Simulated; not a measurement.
# SnO (model structure) sheet: optical absorption, part 2 of 2

Aim: how much light one layer of SnO (model structure) absorbs, and at which energies. The cell was made here by substitution or stacking, whether or not such a phase is known.

DFT, PBE, plane-wave PAW, default files, scalar-relativistic, independent-particle optical response without local fields.

So far: The structure; Relaxation.

### Step 3. Ground state and bands

First the ground state: is it a metal or has it a gap?

This step: DFT, PBE, plane-wave PAW, default files, scalar-relativistic, ground state.

The cell differs from the one that the last finished run ended in (c 28.809 → 17.340 Å).

Input file input.yaml:

```yaml
crystal:
  lattice:
    - [5.0151850966, 0.0, 0.0]
    - [0.0, 3.3669835417, 0.0]
    - [0.0, 0.0, 17.34]
  atoms:
    - { symbol: Sn, position: [-0.1226759027, 0.0, 0.5673655203] }
    - { symbol: Sn, position: [0.3773240973, 0.5, 0.4326344797] }
    - { symbol: O, position: [0.2217759027, 0.0, 0.4963726039] }
    - { symbol: O, position: [0.7217759027, 0.5, 0.5036273961] }
kpoints:
  mp_grid: { grid: [6, 8, 1] }
  band_path:
    path:
      - [0.0, 0.0, 0.0]
      - [-0.5, 0.0, 0.0]
      - [-0.5, -0.5, 0.0]
      - [0.0, -0.5, 0.0]
      - [0.0, 0.0, 0.0]
      - [-0.5, -0.5, 0.0]
    npoints: 12
scf:
  occupations: { method: fermi_dirac, width: 0.05 }
  n_extra_bands: 8
hamiltonian:
  xc: pbe
  pseudopotentials: { kind: paw }
output:
  forces: true
  stress: true
  populations: true
  write_bands: true
  write_density: true
  write_potential: true
  elf: true
  volumetric_format: npy
```

Started as:

```sh
$ dft run input.yaml --threads 4 --pin off --max-ram 8192MiB --backend cpu --events-out ev --progress --plain --runs-dir out
```

Numbers of over 12 decimals in the logs are rounded to 6 here.

The log of the run:

```text
[...]
Crystal: 4 atoms, lattice volume = 292.804 Å³
Basis set: ecut = 420 eV, 5739 PW (Γ), exchange–correlation on 72×48×240 points (8 copies of the dense FFT grid, shifted against one another)
Bands: 28, of which v1, the nominal top of the filled ones, is band 20 counted from 1 (19 counted from 0)
Symmetry: 4 space group operations
[...]
k-points: 20 of 48 (time reversal used)
[...]
SCF iter   1: F=—  HF=-13183.142903 eV  |F-HF|=—  |Δ(HF+E_count)|=         —  Δρ=1.23e-3  dr2=8.66e-3  ethr=1.77e-3  ⟨swp⟩=6.7  Hψ=2831  notcnv=0  defer=5
[...]
SCF iter   7: F=-13183.145296 eV  HF=-13183.145296 eV  |F-HF|=8.31e-9  |Δ(HF+E_count)|=   1.64e-7  Δρ=1.27e-6  dr2=5.79e-9  ethr=1.85e-10  ⟨swp⟩=10.9  Hψ=3920  notcnv=0
SCF 1 converged in 7 iterations: F = -13183.145296 eV  dr2 = 5.79e-9
[...]
NSCF: frozen V_eff on 61 k-points
WARN: The output density's exchange-correlation potential varies sharply where the density is thin. Do not read a vacuum level from v_tot or v_xc, or from such a field of the output density. On a cell that repeats whose density bears no net charge and no dipole along the vacuum's axis use v_es (v_loc + v_h of the components); under efield.dipole_correction with no amplitude use v_es + v_field, which holds any externa [...]
SCF converged after 7 iterations
an eigenvalue changed by more than its tolerance at an iteration that met the thresholds in force, so the SCF went on 1 time: the last check found none over its tolerance
Free energy (F): -13183.145296 eV
[...]
Internal energy: -13183.145296 eV  (E = F + TS)
E sigma→0 (E₀):  -13183.145296 eV
Fermi energy:    -0.512768 eV
[...]
--- Forces (eV/Å), atoms counted from 1 ---
  atom   1  Sn     0.00171528     0.00000000    -0.00103757
  atom   2  Sn     0.00171528     0.00000000     0.00103757
  atom   3  O     -0.00171359     0.00000000     0.00054659
  atom   4  O     -0.00171359     0.00000000    -0.00054659
  max |Σ_I F_I| component: 3.37e-6 eV/Å
--- Stress (GPa, compression-positive) ---
        0.019843       0.000000      -0.000000
        0.000000      -0.012987       0.000000
       -0.000000       0.000000      -0.001689
  P = ⅓ Tr σ = 0.0017 GPa (0.017 kbar)
--- Band table (eV; the first three rows and the last of 20) ---
  k-point 0: bands = [... 16 lower, -4.8911, -4.0755, -3.1003, -2.1089, 1.1126, 1.1639, 2.5045, 2.9299, ... 4 higher]
  k-point 1: bands = [... 16 lower, -5.0905, -3.9990, -3.1712, -2.0475, 1.5397, 1.6255, 2.6014, 3.0961, ... 4 higher]
  k-point 2: bands = [... 16 lower, -5.0361, -3.6530, -3.3275, -1.9141, 2.0227, 2.6013, 2.6147, 3.2295, ... 4 higher]
  k-point 19: bands = [... 16 lower, -3.6889, -3.6889, -2.5525, -2.5525, 0.9829, 0.9829, 3.1249, 3.1249, ... 4 higher]
--- Löwdin populations: 4 sites ---
  site symbol       q [e]
     0     Sn     13.1408
     1     Sn     13.1408
     2      O      6.7857
     3      O      6.7857
  spilling = 0.003678 (of n_electrons = 40.000000)
```

The job ended after 11 s (4 threads of Arm Neoverse V1, shared host; peak memory 0.69 GiB).

In the SCF lines HF is the Harris–Foulkes energy and dr2 the Hartree energy of the density residual, in eV; the loop may stop once dr2 is under the threshold and the program's other checks hold. Hψ counts applications of the Hamiltonian.

Numbers from this step:

| Property | Result |
| --- | --- |
| free energy | -13183.1453 eV |
| Fermi energy | -0.5128 eV |
| gap by band count | 2.730 eV |
| electrons | 40 |
| symmetry operations | 4 |
| gap on the k-mesh | 2.730 eV |
| gap on the path | 2.688 eV |
| least direct gap on the path | 2.830 eV |

There is a gap, 2.69 eV on the path, so no carriers' term is needed.

Electronic bands along the path, in eV, zero at the Fermi level; v1 is the highest filled band, c1 the lowest empty one:

```csv
point,v4,v3,v2,v1,c1,c2,c3,c4
Γ,-4.38,-3.56,-2.59,-1.60,1.62,1.68,3.02,3.44
halfway,-3.94,-3.74,-2.85,-1.82,1.53,2.04,2.51,3.68
X,-4.14,-4.14,-2.48,-2.48,1.59,1.59,3.46,3.46
halfway,-3.41,-3.41,-2.27,-2.27,2.19,2.19,3.55,3.55
S,-3.18,-3.18,-2.04,-2.04,1.50,1.50,3.64,3.64
halfway,-3.36,-3.36,-1.83,-1.83,1.42,1.42,4.12,4.12
Y,-3.51,-3.51,-1.67,-1.67,1.38,1.38,4.65,4.65
halfway,-4.52,-3.14,-2.81,-1.40,2.54,3.11,3.13,3.74
Γ,-4.38,-3.56,-2.59,-1.60,1.62,1.68,3.02,3.44
halfway,-4.15,-3.10,-2.79,-1.62,2.29,2.62,3.35,3.67
S,-3.18,-3.18,-2.04,-2.04,1.50,1.50,3.64,3.64
```

ELF in the ca plane at fractional y = 0.000, with atoms of Sn and O within 0.2 Å of it. It is the smooth field of the valence electrons, not physical close to the nuclei.

Ten even steps from '0' (0.00) to '9' (0.92), each cell a mean:
```
00000000000000000000111200147998620000000000
00000000000000000000001200147999620000000000
00000000000000000000001211358998520000000000
00000000000000000000000123469997310000000000
00000000000000000000000013578864100000000000
00000000000000001110000000133210000000000000
00000000000000001111234310000000000000000000
00000000000000001112588851000000000000000000
00000000000000001114777862001000000000000000
00000000000000000015866852245542000000000000
00000000000000000014888632468986200000000000
00000000000000000002454222458998410000000000
```
Atoms in or near the plane, at fractional coordinates: Sn at (0.57, 0.88), O at (0.50, 0.22).

Valence density in the ca plane at fractional y = 0.000, with atoms of Sn and O within 0.2 Å of it. It is the smooth field of the valence electrons, not physical close to the nuclei.

Ten steps, logarithmic in the rise over the least value, from '0' (0 e/Å³) to '9' (13 e/Å³), each cell a mean:
```
00000000000000000000012689742000000000000000
00000000000000000000012699842100000000000000
00000000000000000000002477631000000000000000
00000000000000000000001234321000000000000000
00000000000000000000000111100000000000000000
00000000000000000000000000000000000000000000
00000000000000000011122100000000000000000000
00000000000000000112355310000000000000000000
00000000000000000012578621000000000000000000
00000000000000000012588631000000000000000000
00000000000000000001366432210000000000000000
00000000000000000000123455421000000000000000
```
Atoms in or near the plane, at fractional coordinates: Sn at (0.57, 0.88), O at (0.50, 0.22).

### Step 4. Spectrum

The spectrum is a sum over vertical transitions between filled and empty bands at the fixed density, so many empty bands are needed.

This step: DFT, PBE, plane-wave PAW, default files, scalar-relativistic, independent-particle optical response without local fields.

input.yaml, the sections that differ from step 3:

```yaml
kpoints:
  mp_grid: { grid: [6, 8, 1] }
scf:
  occupations: { method: fixed }
output:
  optics:
    e_range: [0, 12]
    de: 0.05
    sigma: 0.05
    nscf_kmesh: { grid: [10, 14, 1] }
    bands: { spectra_wanted_up_to: 12 }
# crystal, hamiltonian: as in step 3
```

The log of the run:

```text
[...]
Crystal: 4 atoms, lattice volume = 292.804 Å³
Basis set: ecut = 420 eV, 5739 PW (Γ)
Bands: 24, of which v1, the nominal top of the filled ones, is band 20 counted from 1 (19 counted from 0)
Symmetry: 4 space group operations
[...]
k-points: 20 of 48 (time reversal used)
[...]
SCF iter   1: F=—  HF=-13183.141473 eV  |F-HF|=—  |Δ(HF+E_count)|=         —  Δρ=1.19e-3  dr2=8.27e-3  ethr=1.77e-3  ⟨swp⟩=5.0  Hψ=1918  notcnv=0  defer=38
[...]
SCF iter   9: F=-13183.145329 eV  HF=-13183.145329 eV  |F-HF|=2.00e-11  |Δ(HF+E_count)|=  7.35e-10  Δρ=4.97e-8  dr2=6.37e-12  ethr=1.00e-12  ⟨swp⟩=6.5  Hψ=2345  notcnv=0
SCF 1 converged in 9 iterations: F = -13183.145329 eV  dr2 = 6.37e-12
[...]
output.optics: what the bands over the 60 summed would add to eps1, eps2 and the energy-loss function is held between a lower and an upper bound (10 Lanczos steps). eps1, eps2 and their loss function (loss_summed_bands) are given on every row as the summed bands alone make them. Along an axis, on a row where the two bounds hold the loss function to about 1 % of the greater of itself and 0.5 % of |1/eps|, its cell (loss_completed) is given, with the completed eps1 and eps2 that it is formed of (a cell that is left empty reads nan in the table and null in the record). The two bounds hold it so along every axis on all 241 rows up to 12.000 eV. [rest of the remark cut]
SCF converged after 9 iterations
Free energy (F): -13183.145329 eV
[...]
Internal energy: -13183.145329 eV  (E = F + TS)
E sigma→0 (E₀):  -13183.145329 eV
Fermi energy:    -1.862581 eV
[...]
--- Band table (eV; the first three rows and the last of 20) ---
  k-point 0: bands = [... 16 lower, -4.8911, -4.0755, -3.1002, -2.1088, 1.1128, 1.1640, 2.5046, 2.9318]
  k-point 1: bands = [... 16 lower, -5.0905, -3.9990, -3.1711, -2.0475, 1.5400, 1.6256, 2.6015, 3.0978]
  k-point 2: bands = [... 16 lower, -5.0360, -3.6529, -3.3275, -1.9141, 2.0228, 2.6017, 2.6148, 3.2299]
  k-point 19: bands = [... 16 lower, -3.6889, -3.6889, -2.5525, -2.5525, 0.9830, 0.9830, 3.1250, 3.1250]
```

It took 74 s on 4 threads; peak memory 1.4 GiB.

This step gave:

* static polarisability along x: 1.802 Å
* onset (0.5 % absorbance, or the direct gap if higher): 2.986 eV
* strongest absorbance peak: 6.612 eV
* peak absorbance: 11.45 %
* least direct gap on the mesh: 2.819 eV
* bands summed: 60
* spectra valid up to: 16.25 eV
* program's estimate of the k-sum error in Im epsilon: 0.07 %
* electrons in the f-sum: 15.20

The absorbance of the free sheet has structure finer than the step of the table below, so its rows give means over 0.5 eV, whole bins alone (the curve runs from 0 to 12 eV). Peaks (eV: height): E ∥ x 4.35: 10.3, 4.90: 6.73, 6.60: 11.4, 8.75: 7.58, 10.70: 7.13; E ∥ y 3.55: 17.6, 5.70: 10.3, 6.60: 9.47, 8.20: 7.06, 9.35: 8.57, 10.35: 6.13.

Table of absorbance of the free sheet by photon energy; means over each step:

```csv
photon energy (eV),E ∥ x (%),E ∥ y (%)
2.5,0,0
3.0,1.46,5.25
3.5,7.02,13.8
4.0,6.89,7.83
4.5,7.26,4.72
5.0,6.35,3.94
5.5,6.18,7.80
6.0,4.34,6.33
6.5,7.13,7.84
7.0,8.10,8.59
7.5,4.30,6.04
8.0,2.45,5.16
8.5,4.45,4.80
9.0,5.86,6.81
9.5,4.39,7.53
10.0,4.97,4.67
10.5,5.96,4.89
11.0,5.73,4.18
11.5,5.28,4.13
```

The Im polarisability per area has structure finer than the step of the table below, so its rows give means over 0.5 eV, whole bins alone (the curve runs from 0 to 12 eV). Peaks (eV: height): E ∥ x 3.35: 3.97, 4.35: 4.16, 6.60: 3.08, 8.70: 1.48; E ∥ y 3.55: 9.56, 5.70: 3.18.

The Im polarisability per area by photon energy; means over each step:

```csv
photon energy (eV),E ∥ x (Å),E ∥ y (Å)
2.5,0,0
3.0,0.753,2.97
3.5,3.40,7.27
4.0,2.91,3.37
4.5,2.77,1.75
5.0,2.13,1.29
5.5,1.89,2.42
6.0,1.19,1.78
6.5,1.87,2.06
7.0,1.99,2.12
7.5,0.950,1.36
8.0,0.492,1.07
8.5,0.864,0.931
9.0,1.09,1.28
9.5,0.759,1.35
10.0,0.821,0.770
10.5,0.949,0.772
11.0,0.869,0.624
11.5,0.763,0.589
```

Table of Re polarisability per area by photon energy:

```csv
photon energy (eV),E ∥ x (Å),E ∥ y (Å)
0.00,1.80,2.38
0.25,1.81,2.39
0.50,1.82,2.41
0.75,1.85,2.46
1.00,1.88,2.52
1.25,1.94,2.61
1.50,2.00,2.73
1.75,2.10,2.90
2.00,2.22,3.13
2.25,2.40,3.47
2.50,2.66,4.02
2.75,3.11,5.08
3.00,4.64,9.87
3.25,5.28,4.96
3.50,2.36,2.71
3.75,1.74,-1.53
4.00,1.57,-1.10
4.25,1.69,-0.695
4.50,-0.236,-0.881
4.75,0.446,-0.0229
5.00,0.242,0.464
5.25,0.212,1.11
5.50,0.0661,0.916
5.75,-0.355,-0.520
6.00,0.0511,0.0998
6.25,0.480,0.513
6.50,1.94,0.664
6.75,-0.208,0.0127
7.00,-0.628,-0.507
7.25,-0.871,-0.637
7.50,-0.916,-1.06
7.75,-0.542,-0.544
8.00,-0.115,-0.320
8.25,0.0730,-0.736
8.50,0.395,-0.224
8.75,0.0400,-0.0562
9.00,-0.403,-0.218
9.25,-0.224,-0.219
9.50,-0.109,-0.669
9.75,-0.0690,-0.980
10.00,0.0341,-0.573
10.25,6.9e-4,-0.518
10.50,-0.0175,-0.627
10.75,-0.268,-0.666
11.00,-0.267,-0.510
11.25,-0.263,-0.520
11.50,-0.259,-0.465
11.75,-0.245,-0.569
12.00,-0.340,-0.500
```

### Step 5. Static response with local fields

Perturbation theory gives the static response with local fields and the functional's kernel, and it needs no empty bands.

This step: DFT, PBE, plane-wave PAW, default files, scalar-relativistic, static field response by perturbation theory with local fields.

input.yaml, the sections that differ from step 4:

```yaml
crystal:
  lattice:
    - [5.0151850966, 0.0, 0.0]
    - [0.0, 3.3669835417, 0.0]
    - [0.0, 0.0, 17.34]
  atoms:
    - { symbol: Sn, position: [-0.1226759027, 0.0, 0.5673655203] }
    - { symbol: Sn, position: [0.3773240973, 0.5, 0.4326344797] }
    - { symbol: O, position: [0.2217759027, 0.0, 0.4963726039] }
    - { symbol: O, position: [0.7217759027, 0.5, 0.5036273961] }
  periodic: [true, true, false]
dielectric: {}
# kpoints, scf, hamiltonian: as in step 4
# output: removed
```

The log of the run:

```text
[...]
Warning: crystal.symmetry: narrowed to the stabiliser of the run's FFT grids — unitary ops 4 → 2. A dielectric: run reduces its k-points by its symmetry operations and, unless it solves one direction alone, fills in the field directions that it does not solve by them, which is exact only for operations that map its FFT grids onto themselves: under any other, a row that it fills in would bear another direction's share of the grids' error, or an atom's Born charges a like atom's. Excluded: 2 operations. The run can therefore solve more perturbations, solve them on more k-points, or both, and cost more. [rest of the remark cut]
[...]
Crystal: 4 atoms, lattice volume = 480.787 Å³
Basis set: ecut = 420 eV, 9405 PW (Γ), exchange–correlation on 72×48×384 points (8 copies of the dense FFT grid, shifted against one another)
Bands: 24, of which v1, the nominal top of the filled ones, is band 20 counted from 1 (19 counted from 0)
Symmetry: 4 space group operations
k-points: 26 of 48 (irreducible under 1 space group operation, time reversal used)
[...]
SCF iter   1: F=—  HF=-13183.141555 eV  |F-HF|=—  |Δ(HF+E_count)|=         —  Δρ=9.52e-4  dr2=8.60e-3  ethr=1.77e-3  ⟨swp⟩=6.1  Hψ=2793  notcnv=0  defer=52
[...]
SCF iter   9: F=-13183.145493 eV  HF=-13183.145493 eV  |F-HF|=1.82e-11  |Δ(HF+E_count)|=   1.37e-8  Δρ=7.86e-8  dr2=3.95e-11  ethr=1.00e-12  ⟨swp⟩=13.3  Hψ=2989  notcnv=0
SCF 1 converged in 9 iterations: F = -13183.145493 eV  dr2 = 3.95e-11
[...]
DFPT response loops at Γ: preconditioner auto → none (the input reference at scf.mixing.eps_inf says where Resta's filter doesn't serve); β = 0.50; Broyden in place of MSR1
── the response to a field inside a basis, on 6×8×1 k-points: an SCF that follows is theirs, and a resumed run solves both again ──
Bands: 21, of which v1, the nominal top of the filled ones, is band 20 counted from 1 (19 counted from 0)
k-points: 12 of 48 (irreducible under 2 space group operations, time reversal used)
[...]
Eigensolver: Dense (12 Hₖ)
SCF iter   1: F=—  HF=-13183.142569 eV  |F-HF|=—  |Δ(HF+E_count)|=         —  Δρ=1.18e-4  dr2=1.60e-5  ethr=1.00e-1
[...]
SCF iter   4: F=-13183.142573 eV  HF=-13183.142573 eV  |F-HF|=2.14e-8  |Δ(HF+E_count)|=   3.12e-8  Δρ=3.71e-6  dr2=2.47e-8  ethr=7.67e-9
SCF 1 converged in 4 iterations: F = -13183.142573 eV  dr2 = 2.47e-8
[...]
SCF converged after 9 iterations
Free energy (F): -13183.145493 eV
[...]
Internal energy: -13183.145493 eV  (E = F + TS)
E sigma→0 (E₀):  -13183.145493 eV
Fermi energy:    -5.200662 eV
[...]
--- Band table (eV; the first three rows and the last of 26) ---
  k-point 0: bands = [... 16 lower, -8.2291, -7.4135, -6.4383, -5.4468, -2.2246, -2.1742, -0.8307, -0.4695]
  k-point 1: bands = [... 16 lower, -8.4286, -7.3370, -6.5092, -5.3856, -1.7971, -1.7128 (-1.7128°), -0.7362, -0.2964]
  k-point 2: bands = [... 16 lower, -8.3740, -6.9909, -6.6654, -5.2521, -1.3152, -0.7334 (-0.7334°), -0.7241, -0.1153]
  k-point 25: bands = [... 16 lower, -7.0269, -7.0269, -5.8905, -5.8905, -2.3551, -2.3551, -0.2131, -0.2131]
  ° read free of the cell's end (the report's vacuum.weakly_bound_levels)
--- Dielectric response (ions clamped): 3 representative field directions + reference, inside a basis on a mesh of 48 k-points (Σ response iterations 21) ---
  ε∞ (high-frequency dielectric tensor):
        1.657534     0.000000     0.000000
        0.000000     1.951241     0.000000
        0.000000     0.000000     1.162563
  α∞ (the layer's polarisability for a field applied outside it; Å, Gaussian; ε∞ is over the cell's 28.472 Å):
        1.489818     0.000000     0.000000
        0.000000     2.155290     0.000000
        0.000000     0.000000     0.368331
  Born effective charges Z* (e; rows j = field, columns β = displacement):
    site 0:
         2.30310    0.00000   -0.31964
        -0.00000    2.80361    0.00000
        -0.07541    0.00000    0.38813
    site 1:
         2.30310    0.00000    0.31964
        -0.00000    2.80361   -0.00000
         0.07541   -0.00000    0.38813
    site 2:
        -2.30310    0.00000    1.51314
         0.00000   -2.80361    0.00000
         0.23655   -0.00000   -0.38813
    site 3:
        -2.30310    0.00000   -1.51314
         0.00000   -2.80361    0.00000
        -0.23655    0.00000   -0.38813
  Z* charge neutrality: 2.160e-3 e pre-enforcement
  solved inside a basis spanned on kpoints, on 6×8×1 k-points, its susceptibility summed on 8×10×1: ε∞ is read to err by 5.4e-3, Z* by 1.6e-2 e (field_mesh: kpoints solves on kpoints); Z* is corrected for what the basis lacks
```

Run time: 75 s. Hardware: 4 threads; peak memory 2 GiB; 4.8 min of CPU time.

This step gave:

| Quantity | Value |
| --- | --- |
| static polarisability along x | 1.490 Å |

Polarisability per area with local fields (Å):

```
1.49 0.00 0.00
0.00 2.16 0.00
0.00 0.00 0.37
```

Diagonal elements. Born, by row:

```csv
atom,Z*xx (e),Z*yy (e),Z*zz (e)
Sn1,2.303,2.804,0.388
Sn2,2.303,2.804,0.388
O3,-2.303,-2.804,-0.388
O4,-2.303,-2.804,-0.388
```

The principal values of the polarisability per area with local fields are 0.37, 1.49 and 2.16 Å.

### Step 6. Summary of results

```yaml
gap_on_the_path: 2.69 eV
least_direct_gap_on_the_path: 2.83 eV
static_polarisability_along_x: 1.80 Å
onset_0p5_absorbance_or_the_direct_gap_if_higher: 2.99 eV
strongest_absorbance_peak: 6.61 eV
peak_absorbance: 11.4 %
static_polarisability_along_x_static_response_with_local_fields: 1.49 Å
```

**Reading.** At this level (PBE, independent particles) the SnO sheet has a static in-plane polarisability of 1.80 Å (1.49 Å with local fields) and absorbs 0.0 % of green light at normal incidence (E ∥ x). The gap is indirect (2.69 eV), so absorption without phonons can begin only at the direct gap of 2.83 eV. In the base run the highest peak of the absorbance is 11.4 % of normally incident light, at 6.61 eV (E ∥ x, up to 12 eV). With local fields and the functional's kernel the static response is 1.49 against 1.80 for independent particles (-17 %). In the base spectrum excitons and phonon-assisted transitions are missing, and so are local fields; PBE gaps are as a rule too small, which pulls the onset down and the polarisability up. In the base run ε includes the program's bounded estimate of what the bands above those summed add. Spin-orbit coupling is left out although heavy atoms are present. In the base run the cell is 17.3 Å high, and the in-plane polarisability is (ε − 1) times that height over 4π; a run in another cell uses its own height.

[Logs are printed without paths, hosts, clocks, repeated set-up lines and the standing remarks that a program may print on its own settings, such as how far it seeks lower states.]

[Hosts, paths, dates, database ids (printed as entryN), source tags and the programs' standing remarks are cut or masked in the printed files.]
